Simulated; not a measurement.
## Cu_i (void) (+1) in a 54-atom cell of SiC (F-43m)

Aim: the structure, spin and electronic states of Cu_i (void) in SiC (F-43m) with charge +1. The model is a cell of 54 host atoms with 1 Cu put in.

Main program and level: unnamed code; plane-wave PAW DFT, r2SCAN; relaxation and single points of a defect supercell at fixed charge in a uniform background.

### Step 1. The starting structure

The cell holds 55 atoms: 27 Si, 27 C and 1 Cu. Cell: a = 9.242 Å, b = 9.242 Å, c = 9.242 Å, α = 60.0°, β = 60.0°, γ = 60.0°. It derives from SiC (space group F-43m). Nearest the centre at fractional (0.250, 0.250, 0.917): Cu55 at 0.00 Å, Si25 at 1.89 Å, Si7 at 1.89 Å, Si19 at 1.89 Å, Si29 at 1.89 Å, C20 at 2.18 Å, C8 at 2.18 Å, C2 at 2.18 Å. The cell carries charge +1.

The host's dielectric constants go in as inputs: 7.06 for the electrons alone, 10.43 with the ions, computed on the host (DFPT, PBEsol, on the r2SCAN cell), and a cell off the functional's own equilibrium shifts the ionic part.

The cell's shortest repeat is 9.2 Å.

### Step 2. Relaxing the atoms, r2SCAN

Random displacements of about 0.05 Å break the site symmetry at the start, so that the relaxation can reach a distorted minimum if there is one. Forces are taken on a 2×2×2 shifted mesh. The cell holds 1 electron fewer than the neutral one, with a uniform background that keeps it neutral on the whole.

Input file qp1.relax/input.yaml:

```yaml
crystal:
  lattice:
    - [0.0, 6.53488873, 6.53488873]
    - [6.53488873, 0.0, 6.53488873]
    - [6.53488873, 6.53488873, 0.0]
  atoms:
    - { symbol: Si, position: [0.0, 0.0, 0.0] }
    - { symbol: C, position: [0.08333333, 0.08333333, 0.08333333] }
    - { symbol: Si, position: [0.0, 0.0, 0.33333333] }
    - { symbol: C, position: [0.08333333, 0.08333333, 0.41666667] }
    - { symbol: Si, position: [0.0, 0.0, 0.66666667] }
    - { symbol: C, position: [0.08333333, 0.08333333, 0.75] }
    - { symbol: Si, position: [0.0, 0.33333333, 0.0] }
    - { symbol: C, position: [0.08333333, 0.41666667, 0.08333333] }
    - { symbol: Si, position: [0.0, 0.33333333, 0.33333333] }
    - { symbol: C, position: [0.08333333, 0.41666667, 0.41666667] }
    - { symbol: Si, position: [0.0, 0.33333333, 0.66666667] }
    - { symbol: C, position: [0.08333333, 0.41666667, 0.75] }
    - { symbol: Si, position: [0.0, 0.66666667, 0.0] }
    - { symbol: C, position: [0.08333333, 0.75, 0.08333333] }
    - { symbol: Si, position: [0.0, 0.66666667, 0.33333333] }
    - { symbol: C, position: [0.08333333, 0.75, 0.41666667] }
    - { symbol: Si, position: [0.0, 0.66666667, 0.66666667] }
    - { symbol: C, position: [0.08333333, 0.75, 0.75] }
    - { symbol: Si, position: [0.33333333, 0.0, 0.0] }
    - { symbol: C, position: [0.41666667, 0.08333333, 0.08333333] }
    - { symbol: Si, position: [0.33333333, 0.0, 0.33333333] }
    - { symbol: C, position: [0.41666667, 0.08333333, 0.41666667] }
    - { symbol: Si, position: [0.33333333, 0.0, 0.66666667] }
    - { symbol: C, position: [0.41666667, 0.08333333, 0.75] }
    - { symbol: Si, position: [0.33333333, 0.33333333, 0.0] }
    - { symbol: C, position: [0.41666667, 0.41666667, 0.08333333] }
    - { symbol: Si, position: [0.33333333, 0.33333333, 0.33333333] }
    - { symbol: C, position: [0.41666667, 0.41666667, 0.41666667] }
    - { symbol: Si, position: [0.33333333, 0.33333333, 0.66666667] }
    - { symbol: C, position: [0.41666667, 0.41666667, 0.75] }
    - { symbol: Si, position: [0.33333333, 0.66666667, 0.0] }
    - { symbol: C, position: [0.41666667, 0.75, 0.08333333] }
    - { symbol: Si, position: [0.33333333, 0.66666667, 0.33333333] }
    - { symbol: C, position: [0.41666667, 0.75, 0.41666667] }
    - { symbol: Si, position: [0.33333333, 0.66666667, 0.66666667] }
    - { symbol: C, position: [0.41666667, 0.75, 0.75] }
    - { symbol: Si, position: [0.66666667, 0.0, 0.0] }
    - { symbol: C, position: [0.75, 0.08333333, 0.08333333] }
    - { symbol: Si, position: [0.66666667, 0.0, 0.33333333] }
    - { symbol: C, position: [0.75, 0.08333333, 0.41666667] }
    - { symbol: Si, position: [0.66666667, 0.0, 0.66666667] }
    - { symbol: C, position: [0.75, 0.08333333, 0.75] }
    - { symbol: Si, position: [0.66666667, 0.33333333, 0.0] }
    - { symbol: C, position: [0.75, 0.41666667, 0.08333333] }
    - { symbol: Si, position: [0.66666667, 0.33333333, 0.33333333] }
    - { symbol: C, position: [0.75, 0.41666667, 0.41666667] }
    - { symbol: Si, position: [0.66666667, 0.33333333, 0.66666667] }
    - { symbol: C, position: [0.75, 0.41666667, 0.75] }
    - { symbol: Si, position: [0.66666667, 0.66666667, 0.0] }
    - { symbol: C, position: [0.75, 0.75, 0.08333333] }
    - { symbol: Si, position: [0.66666667, 0.66666667, 0.33333333] }
    - { symbol: C, position: [0.75, 0.75, 0.41666667] }
    - { symbol: Si, position: [0.66666667, 0.66666667, 0.66666667] }
    - { symbol: C, position: [0.75, 0.75, 0.75] }
    - { symbol: Cu, position: [0.25, 0.25, 0.916667] }
  host:
    repeats: [3, 3, 3]
    atoms:
      - { symbol: Si, position: [0.0, 0.0, 0.0] }
      - { symbol: C, position: [0.25, 0.25, 0.25] }
total_charge: 1
basis:
  ecutwfc: 500
  xc_grid: 2
hamiltonian:
  xc: r2scan
  pseudopotentials: { kind: paw, paw: { folder: soft_1 } }
kpoints:
  mp_grid: { grid: [2, 2, 2], shift: [0.5, 0.5, 0.5] }
scf:
  occupations: { method: fixed }
  max_iter: 60
output:
  forces: true
  charged_corrections:
    epsilon: 7.06
    static_epsilon: 10.43
    defect_position: [0.25, 0.25, 0.916667]
relax:
  f_tol: 0.02
  max_steps: 80
  random_displacement: { amplitude: 0.05, seed: 3713 }
checkpoint:
  write: "../qp1.relax.run"
  compress: false
  write_wavefunctions: true
  write_every: 100000
```

Started as:

```
$ dft run input.yaml --threads 4 --pin off --max-ram 7536MiB --backend cpu --events-out ev --progress --plain --runs-dir out
```

Numbers of over 12 decimals in the logs are rounded to 6 here.

Log:

```text
[... repeated set-up lines and file paths are left out, and long positions are rounded to six places ...]
Engine: dft, aarch64-unknown-linux-gnu
Pseudopotentials: kind: paw
Pseudopotential: Si, paw, valence charge 4, recommended cutoff 500 eV (meta_gga), soft_1/Si.paw
Pseudopotential: C, paw, valence charge 4, recommended cutoff 500 eV (meta_gga), soft_1/C.paw
Pseudopotential: Cu, paw, valence charge 19, recommended cutoff 500 eV (meta_gga), soft_1/Cu.paw
Functional definition: r2SCAN
  parameter k0 = 0.174
  parameter k1 = 0.065
  parameter a1 = 4.9479
  exchange = r2scan_x(k0 = k0, k1 = k1, a1 = a1)
  correlation = r2scan_c
Crystal: 55 atoms, lattice volume = 558.142 Å³
Basis set: ecut = 500 eV, 14163 PW (Γ), exchange–correlation on 144×144×144 points (8 copies of the dense FFT grid, shifted against one another)
Bands: 172, of which v1, the nominal top of the filled ones, is band 117 counted from 1 (116 counted from 0)
Symmetry: 1 space group operations
k-points: 4 of 8 (time reversal used)
Non-local potential: Si, projectors of the file, l = 0: 2, l = 1: 2, l = 2: 1
Non-local potential: C, projectors of the file, l = 0: 2, l = 1: 2, l = 2: 1
Non-local potential: Cu, projectors of the file, l = 0: 3, l = 1: 2, l = 2: 3, l = 3: 1
PAW form: soft (Blöchl's): semilocal exchange-correlation on the pseudo side does not see the compensation charge
PAW frozen core: Si, regenerated for the run's functional (the file was generated under x = pbe(κ = 0.804, μ = 0.219515), c = pbe(β = 0.066725))
PAW frozen core: C, regenerated for the run's functional (the file was generated under x = pbe(κ = 0.804, μ = 0.219515), c = pbe(β = 0.066725))
PAW frozen core: Cu, regenerated for the run's functional (the file was generated under x = pbe(κ = 0.804, μ = 0.219515), c = pbe(β = 0.066725))
PAW one-centre angular grid: Si, 302 points (default); XC on 160 Gauss nodes
PAW one-centre angular grid: C, 302 points (default); XC on 219 of its mesh's 2255 points in the sphere
PAW one-centre angular grid: Cu, 590 points (default); XC on 160 Gauss nodes
Initial density: superposition of atomic densities (chi_scale 0.1, normalization cell, long waves kept (reshape's long-wave potential 0.15 eV rms))
Initial wavefunctions: pseudopotential atomic-orbital guess
Functional: x = r2scan, c = r2scan; τ floored in thin density (d = 2e-4 eV/Å³)
SCF iter   1: F=—  HF=-30727.737052 eV  |F-HF|=—  |Δ(HF+E_count)|=         —  Δρ=1.34e-1  dr2=1.25e2  dr2_τ=1.40e1  ethr=3.10e-3  ⟨swp⟩=5.0  Hψ=2374  notcnv=0  defer=211
preconditioner: auto → Resta (q_TF=auto, 2.360 Å⁻¹)  ε∞=4.0  [insulator: Δε(μ)=3.416 eV  Ē_g=13.635 eV  n_scr=136 (ndim 8)  ℏωp=23.6 eV  f_vac=0.000  ε∞_Penn≈4.0]
SCF iter   2: F=—  HF=-30696.660440 eV  |F-HF|=—  |Δ(HF+E_count)|=    3.11e1  Δρ=5.08e-2  dr2=1.42e1  dr2_τ=1.34e0  ethr=3.10e-3  ⟨swp⟩=3.8  Hψ=1539  notcnv=0  defer=203
SCF iter   3: F=—  HF=-30697.181971 eV  |F-HF|=—  |Δ(HF+E_count)|=   5.22e-1  Δρ=2.14e-2  dr2=1.74e0  dr2_τ=5.39e-2  ethr=3.10e-3  ⟨swp⟩=2.8  Hψ=944  notcnv=0  defer=208
SCF iter   4: F=—  HF=-30698.154838 eV  |F-HF|=—  |Δ(HF+E_count)|=   9.73e-1  Δρ=3.15e-2  dr2=3.40e0  dr2_τ=5.49e-2  ethr=7.42e-4  ⟨swp⟩=4.0  Hψ=1275  notcnv=0  defer=210  recentre
SCF iter   5: F=—  HF=-30697.303712 eV  |F-HF|=—  |Δ(HF+E_count)|=   8.51e-1  Δρ=2.46e-3  dr2=2.25e-2  dr2_τ=1.04e-3  ethr=7.42e-4  ⟨swp⟩=4.5  Hψ=1239  notcnv=0  defer=208
SCF iter   6: F=—  HF=-30697.301980 eV  |F-HF|=—  |Δ(HF+E_count)|=   1.73e-3  Δρ=7.10e-4  dr2=2.10e-3  dr2_τ=6.43e-5  ethr=9.62e-6  ⟨swp⟩=2.2  Hψ=1198  notcnv=0  defer=212
SCF iter   7: F=—  HF=-30697.302471 eV  |F-HF|=—  |Δ(HF+E_count)|=   4.90e-4  Δρ=1.20e-4  dr2=5.51e-5  dr2_τ=6.41e-6  ethr=8.98e-7  ⟨swp⟩=2.0  Hψ=967  notcnv=0  defer=212
SCF iter   8: F=-30697.302479 eV  HF=-30697.302482 eV  |F-HF|=2.18e-6  |Δ(HF+E_count)|=   1.06e-5  Δρ=4.27e-5  dr2=7.31e-6  dr2_τ=4.76e-7  ethr=4.27e-9  ⟨swp⟩=5.8  Hψ=2446  notcnv=0
SCF 1 converged in 8 iterations: F = -30697.302479 eV  dr2 = 7.31e-6
  greatest PAW one-centre occupation: 1.002 electrons in one spin orbital (limit 2), on the Cu atom at site 54 (counted from 0), in its partial waves of l = 0
relax step   1: F+E_penalty+E_count = -30697.30247932 eV  Δ(F+E_penalty+E_count) = +0.000e0 eV  max|allowed force component| = 7.094e0 eV/Å  Δτ_max = 0.0000 Å  (8 SCF iters, dr2 threshold 1.00e-5 eV, accepted)
[... the SCF cycles and remarks between the steps are left out from here to the last step ...]
relax step   2: F+E_penalty+E_count = -30701.07203527 eV  Δ(F+E_penalty+E_count) = -3.770e0 eV  max|allowed force component| = 2.186e0 eV/Å  Δτ_max = 0.1665 Å  (7 SCF iters, dr2 threshold 1.00e-4 eV, accepted)
relax step   3: F+E_penalty+E_count = -30701.37000986 eV  Δ(F+E_penalty+E_count) = -2.980e-1 eV  max|allowed force component| = 1.815e0 eV/Å  Δτ_max = 0.2000 Å  (7 SCF iters, dr2 threshold 1.00e-4 eV, accepted)
relax step   4: F+E_penalty+E_count = -30701.71946214 eV  Δ(F+E_penalty+E_count) = -3.495e-1 eV  max|allowed force component| = 2.151e-1 eV/Å  Δτ_max = 0.2000 Å  (6 SCF iters, dr2 threshold 1.00e-4 eV, accepted)
relax step   5: F+E_penalty+E_count = -30701.72796919 eV  Δ(F+E_penalty+E_count) = -8.507e-3 eV  max|allowed force component| = 1.061e-2 eV/Å  Δτ_max = 0.0578 Å  (7 SCF iters, dr2 threshold 2.89e-6 eV, accepted)
iter 1 solved again at ethr=4.06e-11 eV; its pass at ethr=3.10e-3 eV (dr2=9.51e-8 eV) is discarded
SCF iter   1: F=—  HF=-30701.727969 eV  |F-HF|=—  |Δ(HF+E_count)|=         —  Δρ=4.84e-6  dr2=9.51e-8  dr2_τ=4.14e-9  ethr=4.06e-11  ⟨swp⟩=1.0  Hψ=1612  notcnv=0  defer=202
SCF iter   2: F=—  HF=-30701.727969 eV  |F-HF|=—  |Δ(HF+E_count)|=   3.89e-8  Δρ=6.88e-6  dr2=1.92e-7  dr2_τ=2.42e-9  ethr=4.06e-11  ⟨swp⟩=2.2  Hψ=968  notcnv=0  defer=202
SCF iter   3: F=-30701.727969 eV  HF=-30701.727969 eV  |F-HF|=7.52e-8  |Δ(HF+E_count)|=   1.37e-8  Δρ=4.10e-6  dr2=5.32e-8  dr2_τ=1.50e-9  ethr=4.06e-11  ⟨swp⟩=3.0  Hψ=2268  notcnv=0
SCF 6 converged in 3 iterations: F = -30701.727969 eV  dr2 = 5.32e-8
relax step   6: F+E_penalty+E_count = -30701.72796919 eV  Δ(F+E_penalty+E_count) = +2.881e-9 eV  max|allowed force component| = 1.057e-2 eV/Å  Δτ_max = 0.0000 Å  (3 SCF iters, accepted)
NSCF: frozen V_eff on 4 k-points
the band table was solved once a step of the walk had ended and its energy, with any forces and stress, was formed, with the checks that follow a solve (4002 applications of the Hamiltonian). They found nothing against the state; [...]
iter 1 solved again at ethr=2.28e-11 eV; its pass at ethr=3.10e-3 eV (dr2=5.33e-8 eV) is discarded
SCF iter   1: F=—  HF=-30701.727969 eV  |F-HF|=—  |Δ(HF+E_count)|=         —  Δρ=4.10e-6  dr2=5.32e-8  dr2_τ=1.51e-9  ethr=2.28e-11  ⟨swp⟩=1.0  Hψ=1912  notcnv=0
SCF iter   2: F=-30701.727969 eV  HF=-30701.727969 eV  |F-HF|=9.63e-8  |Δ(HF+E_count)|=   5.56e-9  Δρ=4.84e-6  dr2=8.86e-8  dr2_τ=1.77e-9  ethr=2.27e-11  ⟨swp⟩=5.0  Hψ=2197  notcnv=0
SCF 7 converged in 2 iterations: F = -30701.727969 eV  dr2 = 8.86e-8
NSCF: frozen V_eff on 4 k-points
the band table was solved once a step of the walk had ended and its energy, with any forces and stress, was formed, with the checks that follow a solve (2620 applications of the Hamiltonian). They found nothing against the state; [...]
SCF converged after 2 iterations
Free energy (F): -30701.727969 eV
Harris-Foulkes:  -30701.727969 eV  (|F-HF|=9.63e-8)
Internal energy: -30701.727969 eV  (E = F + TS)
E sigma→0 (E₀):  -30701.727969 eV
Fermi energy:    10.052179 eV
--- Per-component energies (eV) ---
  E_band       = 237.708112
  E_kinetic    = 3876.378594
  E_local      = -10386.437308  (includes V_loc(G=0)·N_el)
  E_nonlocal   = 2097.124884
  E_hartree    = 4408.686316
  E_xc         = -2797.735110
  E_vxc        = -3267.291459  (∫ρ·V_xc dr)
  E_paw        = -18577.281625  (= ΣΔE_a)
  E_vpaw       = -1053.054219  (= ΣTr[D̂ρ^β])
  E_aug_tail   = 0.000842  (compensation charges beyond the density's cutoff)
  E_vtau       = 153.647455  (kinetic-family band-sum trace: ∫τ·v_τ [+ j·A + Jᵃ·Aᵃ] dr)
  E_ewald      = -9319.430867
  E_core_change = -3.033695  (= ΣΔE_core)
  E_smearing   = -0.000000  (= −TS)
  E_closure    = 0.000000  (closes the sum)
  E_deformation_potential = 18.549645  (in the stress; not in F)
  Σ components = -30701.727969   (vs F -30701.727969, Δ=0.00e0)
--- Forces (eV/Å), atoms counted from 1 ---
  atom   1  Si    -0.00523313     0.00099541    -0.00037670
  atom   2  C      0.00629071    -0.00552084    -0.00029610
  [... 4 atoms left out ...]
  atom   7  Si    -0.00760413    -0.00545359    -0.00476473
  atom   8  C      0.00559090     0.00410987     0.00363575
  [... 10 atoms left out ...]
  atom  19  Si    -0.01056652    -0.00115890    -0.00290226
  atom  20  C      0.00956947     0.00368839     0.00857536
  [... 3 atoms left out ...]
  atom  24  C      0.00245135    -0.00105049     0.00102903
  atom  25  Si    -0.00673794     0.00051345     0.00051043
  [... 3 atoms left out ...]
  atom  29  Si    -0.00979068    -0.00396409    -0.00372010
  atom  30  C      0.00774355     0.00791054     0.00324834
  [... 24 atoms left out ...]
  atom  55  Cu     0.00728041     0.00483510     0.00360726
  max |Σ_I F_I| component: 4.98e-3 eV/Å
--- Charged-cell corrections in eV (Makov–Payne, q = +1.000 e, ε = 10.430) ---
  F (periodic)     = -30701.727969  (uncorrected; the corrections below are reported, never added to it)
  E_corr1          = +0.242156  (monopole, q²α_M/2εL)
  F Makov-Payne    = -30701.485813  (F + E_corr1; no measured alignment; for a localised charge, not one spread in a band: unchecked)
  no potential alignment in this run, which stands beside a crystal: run the host's input off dft write-host-input, and read the two finished runs by dft place-levels (neither reads a slab, a wire or a sheet, whose cell leaves a vacuum)
--- Band table (eV) ---
  k-point 0: bands = ["-106.8747", "-62.7601", "-62.7597", "-62.7571", [... 164 left out ...] "18.3007", "18.6658", "18.6659", "18.7446"]
  k-point 1: bands = ["-106.8747", "-62.7601", "-62.7597", "-62.7571", [... 164 left out ...] "18.3261", "18.3912", "18.4776", "18.6133"]
  [... further k-points left out ...]
--- Relaxed structure (6 steps of the walk, 6 accepted, 0 SCFs on fresh bases) ---
  F+E_penalty+E_count = -30701.72796919 eV   max|allowed force component| = 1.057e-2 eV/Å
  atoms:
    - { symbol: Si, position: [-0.001064, 0.000234, -0.001244] }
    - { symbol: C, position: [0.080382, 0.081501, 0.085104] }
    [... 4 atoms left out ...]
    - { symbol: Si, position: [-0.024263, 0.342019, 0.007177] }
    - { symbol: C, position: [0.080368, 0.419952, 0.085092] }
    [... 10 atoms left out ...]
    - { symbol: Si, position: [0.340733, -0.023246, 0.007302] }
    - { symbol: C, position: [0.418621, 0.081591, 0.085113] }
    [... 3 atoms left out ...]
    - { symbol: C, position: [0.418653, 0.081574, 0.746734] }
    - { symbol: Si, position: [0.340676, 0.342106, 0.007252] }
    [... 3 atoms left out ...]
    - { symbol: Si, position: [0.340774, 0.342158, 0.641880] }
    - { symbol: C, position: [0.418633, 0.419983, 0.746736] }
    [... 24 atoms left out ...]
    - { symbol: Cu, position: [0.249749, 0.250611, 0.915713] }
```

Run time: 3 min. Hardware: 4 threads of Arm Neoverse V1, shared host; peak memory 2.9 GiB; 12 min of CPU time.

The steps of the relaxation:

```csv
step,energy less that of the first step (eV),largest force component (eV/Å)
1,0.0000,7.0944
2,-3.7696,2.1860
3,-4.0675,1.8152
4,-4.4170,0.2151
5,-4.4255,0.0106
6,-4.4255,0.0106
```

The atoms that moved most (Å, from the sites as typed, ahead of the random displacement, the mean shift of all atoms taken out):

```csv
atom,dx,dy,dz,length
Si29,-0.104,-0.105,0.105,0.181
Si19,-0.104,0.104,-0.105,0.181
Si25,0.105,0.104,0.104,0.180
Si7,0.104,-0.103,-0.103,0.179
C28,-0.045,-0.045,0.045,0.078
C32,-0.045,0.045,-0.045,0.078
C26,0.044,0.045,0.045,0.077
C44,0.044,-0.044,-0.044,0.076
```

The largest force component ends at 0.0106 eV/Å, within the tolerance of 0.02 eV/Å. The energy fell by 4.43 eV, counted from the randomly displaced start.

Neighbours of Cu55 at the end:

```csv
atom,distance (Å)
Si29,2.066
Si19,2.066
Si25,2.067
Si7,2.068
C24,2.209
C30,2.210
C20,2.211
C12,2.211
C2,2.212
C8,2.213
```

(Continued in part 2 of 2.)

[Logs are printed without paths, hosts, clocks, repeated set-up lines and the standing remarks that a program may print on its own settings, such as how far it seeks lower states.]

[Hosts, paths, dates, database ids (printed as entryN), source tags and the programs' standing remarks are cut or masked in the printed files.]

[A defect's name tells the site on which it was built; relaxed atoms can leave that site.]

[For some hosts the program warned that the k-mesh of the response run may be too coarse for force constants and the static dielectric constant; such warnings are not shown here.]
